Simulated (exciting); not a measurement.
## K K-edge absorption of KLuS2, all-electron BSE

Aim: the K K absorption edge of KLuS2 with the electron–hole interaction treated explicitly, and what each term of the kernel does.

Main program and level: exciting sodium; X-ray absorption, core-level Bethe-Salpeter equation, exchange and statically screened direct term, Tamm-Dancoff, all-electron LAPW+lo LDA.

Report form: the programs' logs are mostly left out.

### Step 1. Starting point

The structure is trigonal, space group R-3m (No. 166). The conventional cell has a = 3.949 Å, b = 3.949 Å, c = 21.871 Å, α = 90.00°, β = 90.00°, γ = 120.00°. Lu has 6 S at 2.71 Å nearest. Nearest to K lie 6 S at 3.15 Å. Nearest to S lie 3 Lu at 2.71 Å and 3 K at 3.15 Å. Farther neighbours and most contacts between anions are not listed.

Coordinates:

```cif
data_structure
_symmetry_space_group_name_H-M 'R-3m:H'
_symmetry_Int_Tables_number 166
_cell_length_a 3.9490
_cell_length_b 3.9490
_cell_length_c 21.8710
_cell_angle_alpha 90.000
_cell_angle_beta 90.000
_cell_angle_gamma 120.000
_cell_volume 295.37
loop_
_atom_site_label
_atom_site_type_symbol
_atom_site_symmetry_multiplicity
_atom_site_Wyckoff_symbol
_atom_site_fract_x
_atom_site_fract_y
_atom_site_fract_z
_atom_site_occupancy
Lu1 Lu 3 b 0.33333 0.66667 0.16667 1
K1 K 3 a 0.00000 0.00000 0.00000 1
S1 S 6 c 0.66667 0.33333 0.09964 1
```

Differences between curves are given as r.m.s. difference over r.m.s. height.

### Step 2. The self-consistent potential

The species files are the program's own, with muffin-tin radii set in the input.

input.xml

```
<input>
  <title>KLuS2</title>
  <structure speciespath="." autormt="false" epslat="1.0e-5">
    <crystal>
      <basevect>3.7312642324 2.1542464090 13.7767333546</basevect>
      <basevect>-3.7312642324 2.1542464090 13.7767333546</basevect>
      <basevect>0.0000000000 -4.3084928179 13.7767333546</basevect>
    </crystal>
    <species speciesfile="Lu.xml" rmt="2.300">
      <atom coord="0.5000000000 0.5000000000 0.5000000000"/>
    </species>
    <species speciesfile="K.xml" rmt="2.464">
      <atom coord="0.0000000000 0.0000000000 0.0000000000"/>
    </species>
    <species speciesfile="S.xml" rmt="2.300">
      <atom coord="0.7663100000 0.7663100000 0.7663100000"/>
      <atom coord="0.2336900000 0.2336900000 0.2336900000"/>
    </species>
  </structure>
  <groundstate do="fromscratch" xctype="LDA_PW" ngridk="3 3 3" rgkmax="7" gmaxvr="14" nempty="8" swidth="0.001" maxscl="100" epsengy="1e-5"/>
</input>
```

Started as:

```console
OMP_NUM_THREADS=1 mpirun -n 4 exciting
```

Run time: 36 s. Hardware: 4 MPI ranks of Arm Neoverse V2, shared host.

The warnings file holds hints only, no warning.

The mesh shows a gap of 2.30 eV. Core levels (Dirac, from the valence top):

```
atom  level  energy (eV)
   K  1s1/2      -3504.7
   K  2s1/2       -345.7
   K  2p1/2       -275.4
   K  2p3/2       -272.5
```

### Step 3. A richer basis for the empty states

Each species file gets more local orbitals, built from u and its energy derivative at 0.15 Ha and u at 0.9 Ha.

input.xml is that of step 2.

SPECIES.xml, added lines

```
<lo l="L">  <!-- L = 0, 1, 2, and 3 from Cs on -->
  <wf matchingOrder="0" trialEnergy="0.1500" searchE="false"/>
  <wf matchingOrder="1" trialEnergy="0.1500" searchE="false"/>
  <wf matchingOrder="0" trialEnergy="0.9000" searchE="false"/>
</lo>
```

Started as:

```console
OMP_NUM_THREADS=1 mpirun -n 4 exciting
```

Run time: 38 s. Hardware: 4 MPI ranks.

Against the first ground state the total energy moves by -6 meV an atom and the gap by 0.00 eV.

### Step 4. Screening, kernels and BSE for K atom 2

The absorber has 6 S at 3.15 Å (distorted octahedral, site symmetry -3m).

Edit input.xml of step 3 so:

```diff
@@ -19,3 +19,20 @@
   </structure>
-  <groundstate do="fromscratch" xctype="LDA_PW" ngridk="3 3 3" rgkmax="7" gmaxvr="14" nempty="8" swidth="0.001" maxscl="100" epsengy="1e-5"/>
+  <groundstate do="skip" xctype="LDA_PW" ngridk="3 3 3" rgkmax="7" gmaxvr="14" nempty="8" swidth="0.001" maxscl="100" epsengy="1e-5"/>
+  <xs xstype="BSE" ngridk="3 3 3" ngridq="3 3 3" vkloff="0.097 0.273 0.493" rgkmax="7" nempty="48" gqmax="3" lmaxapwwf="5" lmaxemat="2" broad="0.01654" tevout="true">
+    <energywindow intv="128.437 130.054" points="439"/>
+    <screening screentype="full" nempty="74"/>
+    <BSE xas="true" xasspecies="2" xasatom="1" xasedge="K" bsetype="singlet" nstlxas="1 44"/>
+    <qpointset>
+      <qpoint>0 0 0</qpoint>
+    </qpointset>
+    <plan>
+      <doonly task="xsgeneigvec"/>
+      <doonly task="writepmatxs"/>
+      <doonly task="scrgeneigvec"/>
+      <doonly task="scrwritepmat"/>
+      <doonly task="screen"/>
+      <doonly task="scrcoulint"/>
+      <doonly task="exccoulint"/>
+    </plan>
+  </xs>
 </input>
```

input.xml for the last start (plan only)

```
  <plan>
    <doonly task="bse"/>
  </plan>
```

Started as:

```console
OMP_NUM_THREADS=1 mpirun -n 4 exciting
OMP_NUM_THREADS=4 exciting
```

It took 14 min on 4 MPI ranks.

Wall time by task: xsgeneigvec 9.2 s, writepmatxs 5.8 s, scrgeneigvec 5.1 s, scrwritepmat 3.8 s, screen 2.1 min, scrcoulint 4 min, exccoulint 7.7 min, bse 7.8 s.

The K K spectrum of K atom 2 (energy from the Kohn–Sham onset, core level to the lowest empty state found on the meshes used, 3506.87 eV; the shifted mesh sets it, since it comes nearer the band minimum than the ground-state mesh; Im ε scaled to the maximum of the singlet run; cut below the end of the band set):

```
E (eV)  isotropic  ε ⊥ c  ε ∥ c
  -3.5       0.02   0.03   0.02
  -3.0       0.03   0.03   0.02
  -2.5       0.04   0.04   0.03
  -2.0       0.04   0.05   0.03
  -1.5       0.06   0.07   0.04
  -1.0       0.08   0.10   0.05
  -0.5       0.14   0.18   0.06
   0.0       0.26   0.35   0.09
   0.5       0.46   0.62   0.14
   1.0       0.74   1.00   0.23
   1.5       0.90   1.12   0.45
   2.0       1.00   1.02   0.97
   2.5       0.92   0.87   1.03
   3.0       0.86   0.78   1.03
   3.5       0.70   0.61   0.88
   4.0       0.56   0.43   0.82
   4.5       0.47   0.37   0.68
   5.0       0.48   0.41   0.63
   5.5       0.54   0.48   0.68
   6.0       0.59   0.51   0.75
   6.5       0.61   0.56   0.72
   7.0       0.72   0.60   0.96
   7.5       0.85   0.68   1.19
   8.0       0.88   0.81   1.02
   8.5       0.83   0.92   0.64
   9.0       0.69   0.82   0.42
   9.5       0.50   0.59   0.33
  10.0       0.45   0.54   0.29
  10.5       0.45   0.54   0.27
  11.0       0.39   0.46   0.25
  11.5       0.35   0.39   0.26
  12.0       0.35   0.39   0.28
  12.5       0.37   0.40   0.30
  13.0       0.36   0.40   0.28
  13.5       0.34   0.35   0.31
  14.0       0.39   0.37   0.42
  14.5       0.43   0.40   0.48
  15.0       0.48   0.45   0.52
  15.5       0.44   0.41   0.51
  16.0       0.42   0.34   0.58
  16.5       0.39   0.32   0.54
  17.0       0.33   0.28   0.44
  17.5       0.31   0.25   0.43
  18.0       0.30   0.24   0.43
  18.5       0.31   0.28   0.39
  19.0       0.32   0.32   0.33
  19.5       0.39   0.40   0.36
  20.0       0.45   0.47   0.42
  20.5       0.46   0.51   0.35
  21.0       0.39   0.46   0.27
```

Maxima (height): 2.0 eV (1.00), 7.8 eV (0.89), 10.3 eV (0.46), 12.3 eV (0.37), 14.9 eV (0.48) and 20.3 eV (0.47).

The Hamiltonian has 2376 rows. The lowest groups of eigenvalues and the brightest ones, on the scale above. Core spinors bring spin-forbidden partners, so dark means forbidden by spin or by symmetry, and the shifted mesh splits states that symmetry would keep together:

```
energy (eV)  states within 10 meV  relative strength
     -1.279                     2             1.2e-4
     -1.256                     2             2.1e-4
     -1.158                     2             2.4e-4
     -0.448                     2             0.0012
     -0.431                     2             3.4e-4
     -0.346                     2              0.017
      0.110                     2              0.086
      0.971                     2               0.47
      1.051                     2               1.00
      1.511                     2               0.36
      1.571                     2               0.54
      1.711                     2               0.59
      1.764                     4               0.57
      2.139                     2               0.68
```

### Step 5. Independent particles

Edit input.xml of step 4 so:

```diff
@@ -23,3 +23,3 @@
     <screening screentype="full" nempty="74"/>
-    <BSE xas="true" xasspecies="2" xasatom="1" xasedge="K" bsetype="singlet" nstlxas="1 44"/>
+    <BSE xas="true" xasspecies="2" xasatom="1" xasedge="K" bsetype="IP" nstlxas="1 44"/>
     <qpointset>
@@ -28,9 +28,3 @@
     <plan>
-      <doonly task="xsgeneigvec"/>
-      <doonly task="writepmatxs"/>
-      <doonly task="scrgeneigvec"/>
-      <doonly task="scrwritepmat"/>
-      <doonly task="screen"/>
-      <doonly task="scrcoulint"/>
-      <doonly task="exccoulint"/>
+      <doonly task="bse"/>
     </plan>
```

Started as:

```console
OMP_NUM_THREADS=4 exciting
```

Run time: 3 s. Hardware: 4 threads.

Maxima (height): 4.3 eV (0.55), 6.3 eV (0.37), 9.6 eV (0.90), 16.1 eV (0.60) and 18.8 eV (0.47). The spectrum differs from the singlet run by 58 % r.m.s. The highest maximum lies at 9.6 eV (0.90), against 2.0 eV (1.00).

### Step 6. Exchange alone

Edit input.xml of step 5 so:

```diff
@@ -23,3 +23,3 @@
     <screening screentype="full" nempty="74"/>
-    <BSE xas="true" xasspecies="2" xasatom="1" xasedge="K" bsetype="IP" nstlxas="1 44"/>
+    <BSE xas="true" xasspecies="2" xasatom="1" xasedge="K" bsetype="RPA" nstlxas="1 44"/>
     <qpointset>
```

Started as:

```console
OMP_NUM_THREADS=4 exciting
```

It took 9 s on 4 threads.

Maxima (height): 4.3 eV (0.54), 6.3 eV (0.37), 9.6 eV (0.90), 16.1 eV (0.60) and 18.8 eV (0.47). The spectrum is that of the independent-particle run within 1 %.

### Step 7. Another input

In this try the input is made faulty on purpose, to show what that does.

Edit input.xml of step 6 so:

```diff
@@ -22,4 +22,4 @@
     <energywindow intv="128.437 130.054" points="439"/>
-    <screening screentype="full" nempty="74"/>
-    <BSE xas="true" xasspecies="2" xasatom="1" xasedge="K" bsetype="RPA" nstlxas="1 44"/>
+    <screening screentype="full" nempty="8"/>
+    <BSE xas="true" xasspecies="2" xasatom="1" xasedge="K" bsetype="singlet" nstlxas="1 44"/>
     <qpointset>
@@ -28,3 +28,6 @@
     <plan>
-      <doonly task="bse"/>
+      <doonly task="scrgeneigvec"/>
+      <doonly task="scrwritepmat"/>
+      <doonly task="screen"/>
+      <doonly task="scrcoulint"/>
     </plan>
```

input.xml for the last start (plan only)

```
  <plan>
    <doonly task="bse"/>
  </plan>
```

Started as:

```console
OMP_NUM_THREADS=1 mpirun -n 4 exciting
OMP_NUM_THREADS=4 exciting
```

Elapsed: 4.9 min, on 4 MPI ranks.

Wall time by task: scrgeneigvec 9.3 s, scrwritepmat 3.4 s, screen 29 s, scrcoulint 4 min, bse 7.8 s.

The input has a fault: far too few empty states in the screening. Against the singlet run the r.m.s. difference is 29 %. The highest maximum lies at 1.7 eV (1.32), against 2.0 eV (1.00). The first bright state moves from 0.11 to 0.03 eV. Too few states underscreen, so the attraction is too strong.

```
E (eV)  first run  this run
  -4.0       0.02      0.03
  -3.0       0.03      0.04
  -2.0       0.04      0.07
  -1.0       0.08      0.16
   0.0       0.26      0.62
   1.0       0.74      1.22
   2.0       1.00      1.21
   3.0       0.86      0.79
   4.0       0.56      0.51
   5.0       0.48      0.51
   6.0       0.59      0.62
   7.0       0.72      0.76
   8.0       0.88      0.76
   9.0       0.69      0.50
  10.0       0.45      0.37
  11.0       0.39      0.31
  12.0       0.35      0.31
  13.0       0.36      0.31
  14.0       0.39      0.36
  15.0       0.48      0.41
  16.0       0.42      0.35
  17.0       0.33      0.27
  18.0       0.30      0.26
  19.0       0.32      0.28
  20.0       0.45      0.39
  21.0       0.39      0.30
```

### Step 8. Coarser mesh

Changed against the first singlet run: k mesh from 3×3×3 to 2×2×2.

Edit input.xml of step 7 so:

```diff
@@ -20,5 +20,5 @@
   <groundstate do="skip" xctype="LDA_PW" ngridk="3 3 3" rgkmax="7" gmaxvr="14" nempty="8" swidth="0.001" maxscl="100" epsengy="1e-5"/>
-  <xs xstype="BSE" ngridk="3 3 3" ngridq="3 3 3" vkloff="0.097 0.273 0.493" rgkmax="7" nempty="48" gqmax="3" lmaxapwwf="5" lmaxemat="2" broad="0.01654" tevout="true">
+  <xs xstype="BSE" ngridk="2 2 2" ngridq="2 2 2" vkloff="0.097 0.273 0.493" rgkmax="7" nempty="48" gqmax="3" lmaxapwwf="5" lmaxemat="2" broad="0.01654" tevout="true">
     <energywindow intv="128.437 130.054" points="439"/>
-    <screening screentype="full" nempty="8"/>
+    <screening screentype="full" nempty="74"/>
     <BSE xas="true" xasspecies="2" xasatom="1" xasedge="K" bsetype="singlet" nstlxas="1 44"/>
@@ -28,2 +28,4 @@
     <plan>
+      <doonly task="xsgeneigvec"/>
+      <doonly task="writepmatxs"/>
       <doonly task="scrgeneigvec"/>
@@ -32,2 +34,3 @@
       <doonly task="scrcoulint"/>
+      <doonly task="exccoulint"/>
     </plan>
```

input.xml for the last start (plan only)

```
  <plan>
    <doonly task="bse"/>
  </plan>
```

Elapsed: 3.5 min, on 4 MPI ranks.

These settings are cheaper. Against the singlet run the r.m.s. difference is 6 %. The highest maximum lies at 2.3 eV (0.96), against 2.0 eV (1.00). The first bright state moves from 0.11 to 0.33 eV. The lowest bare transition of this run lies at 0.28 eV, against 0.00. A coarse mesh samples few band energies, and it inflates the long-range part of the attraction.

```
E (eV)  first run  this run
  -3.0       0.03      0.03
  -2.0       0.04      0.04
  -1.0       0.08      0.08
   0.0       0.26      0.22
   1.0       0.74      0.71
   2.0       1.00      0.89
   3.0       0.86      0.85
   4.0       0.56      0.58
   5.0       0.48      0.44
   6.0       0.59      0.57
   7.0       0.72      0.79
   8.0       0.88      0.82
   9.0       0.69      0.72
  10.0       0.45      0.46
  11.0       0.39      0.41
  12.0       0.35      0.34
  13.0       0.36      0.37
  14.0       0.39      0.40
  15.0       0.48      0.48
  16.0       0.42      0.45
  17.0       0.33      0.33
  18.0       0.30      0.31
  19.0       0.32      0.33
  20.0       0.45      0.47
  21.0       0.39      0.42
```

### Step 9. The levels of theory side by side

```
  level  curve passes 0.15 (eV)  highest maximum (eV)  its height
     IP                     1.8                   9.6        0.90
    RPA                     1.8                   9.6        0.90
singlet                    -0.4                   2.0        1.00
```

```
E (eV)    IP   RPA  singlet
  -3.0  0.01  0.01     0.03
  -2.0  0.01  0.01     0.04
  -1.0  0.02  0.02     0.08
   0.0  0.03  0.03     0.26
   1.0  0.08  0.08     0.74
   2.0  0.18  0.18     1.00
   3.0  0.35  0.35     0.86
   4.0  0.52  0.52     0.56
   5.0  0.39  0.39     0.48
   6.0  0.35  0.35     0.59
   7.0  0.33  0.33     0.72
   8.0  0.39  0.39     0.88
   9.0  0.69  0.69     0.69
  10.0  0.84  0.84     0.45
  11.0  0.63  0.63     0.39
  12.0  0.55  0.55     0.35
  13.0  0.49  0.49     0.36
  14.0  0.45  0.45     0.39
  15.0  0.45  0.45     0.48
  16.0  0.59  0.59     0.42
  17.0  0.57  0.57     0.33
  18.0  0.50  0.50     0.30
  19.0  0.46  0.46     0.32
  20.0  0.47  0.47     0.45
  21.0  0.65  0.65     0.39
```

### Step 10. Summary of results

| Quantity | Value |
| --- | --- |
| absorber and edge | K K, atom 2 |
| surroundings | 6 S at 3.15 Å (distorted octahedral, site symmetry -3m) |
| first bright state | 0.11 eV from the Kohn–Sham onset, on this mesh |
| highest maximum | 2.0 eV |
| cost of the BSE run | 14 min on 4 MPI ranks of Arm Neoverse V2, shared host; the last task ran on as many threads |

**Reading.** Is a core exciton bound? Undecided on this mesh: the first bright state (over 5 % of the brightest) lies at 0.11 eV from the Kohn–Sham onset; weaker or dark states reach down to -1.28 eV. Exchange alone changes the independent-particle spectrum by 0.0 % r.m.s. Binding energies aren't converged on 27 k points, and fine structure above the first lines is partly noise of the mesh. Exchange and the short-range direct term aren't converged in the kernel cutoff. The zero comes from the shifted mesh, which comes near the band minimum without meeting it. The Kohn–Sham onset, 3507 eV, is no photon energy (tabulated edge of the element: 3608.4 eV): the scale needs a rigid shift. Bands and screening come from semilocal DFT, whose small gap overscreens. Vibrations and energy-dependent lifetimes are left out. The structure is a published determination, not relaxed.

[Logs are printed without paths, hosts, clocks, repeated set-up lines and the standing remarks that a program may print on its own settings, such as how far it seeks lower states.]

[Hosts, paths, dates, database ids (printed as entryN), source tags and the programs' standing remarks are cut or masked in the printed files.]
